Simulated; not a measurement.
Consider NaTiS2 (P-3m1).

The structure is trigonal, space group P-3m1 (No. 164). Conventional cell: a = 3.557 Å, b = 3.557 Å, c = 6.721 Å, α = 90.00°, β = 90.00°, γ = 120.00°. Nearest to Na lie 6 S at 2.83 Å. Nearest to Ti lie 6 S at 2.50 Å. Nearest to S lie 3 Ti at 2.50 Å and 3 Na at 2.83 Å. Farther neighbours and most contacts between anions are not listed.

```cif
data_structure
_symmetry_space_group_name_H-M 'P 1'
_symmetry_Int_Tables_number 1
_cell_length_a 3.5574
_cell_length_b 3.5574
_cell_length_c 6.7208
_cell_angle_alpha 90.000
_cell_angle_beta 90.000
_cell_angle_gamma 120.000
_cell_volume 73.66
loop_
_atom_site_label
_atom_site_type_symbol
_atom_site_fract_x
_atom_site_fract_y
_atom_site_fract_z
_atom_site_occupancy
Na1 Na 0.00000 0.00000 0.50000 1
Ti2 Ti 0.00000 0.00000 0.00000 1
S3 S 0.66667 0.33333 0.78894 1
S4 S 0.33333 0.66667 0.21106 1
```

The cell and positions are those that the Materials Project relaxed with its own functionals (PBE, PBE+U or r2SCAN), kept fixed. The program's search for lower electronic states was switched off, so nothing shows that the state found is the lowest. PAW set soft_2, made with PBE.

A constrained-RPA run (non-magnetic LDA; Ti t2g + anion p, bands v7 to c2, 6×6×4 mesh, medium accuracy) builds 9 functions on bands 7.2 eV wide, with 13.0 electrons in the window. The bare on-site interaction is 15.0 eV and the bare J 0.53 eV.

Q: Estimate U, U′ and J.

On the Ti t2g shell, U = 3.89 eV (26 % of the bare value), U′ = 3.05 eV, J = 0.41 eV.

The parent state is non-magnetic and the interaction static (zero frequency); U depends on the window and the orbitals, so it belongs to this model alone. A window that holds the anion p bands defines a model with explicit ligands; its U belongs to that model and is not the U of DFT+U.

Measured cost: 24 min on 4 threads of AMD EPYC 7R43 (Zen 3), shared host (SCF and constrained RPA, LDA, NaTiS2, 4 atoms, k-mesh 12×12×4, cutoff 420 eV, screening k-mesh 6×6×4).

[Paths, hosts, dates, memory and timing lines, banners, echoed tables and standing remarks are left out of the program output.]

[Logs are printed without paths, hosts, clocks, repeated set-up lines and the standing remarks that a program may print on its own settings, such as how far it seeks lower states.]

[Runs of the session that timed out or met a known fault of the program may be left out.]

[Hosts, paths, dates, database ids (printed as entryN), source tags and the programs' standing remarks are cut or masked in the printed files.]
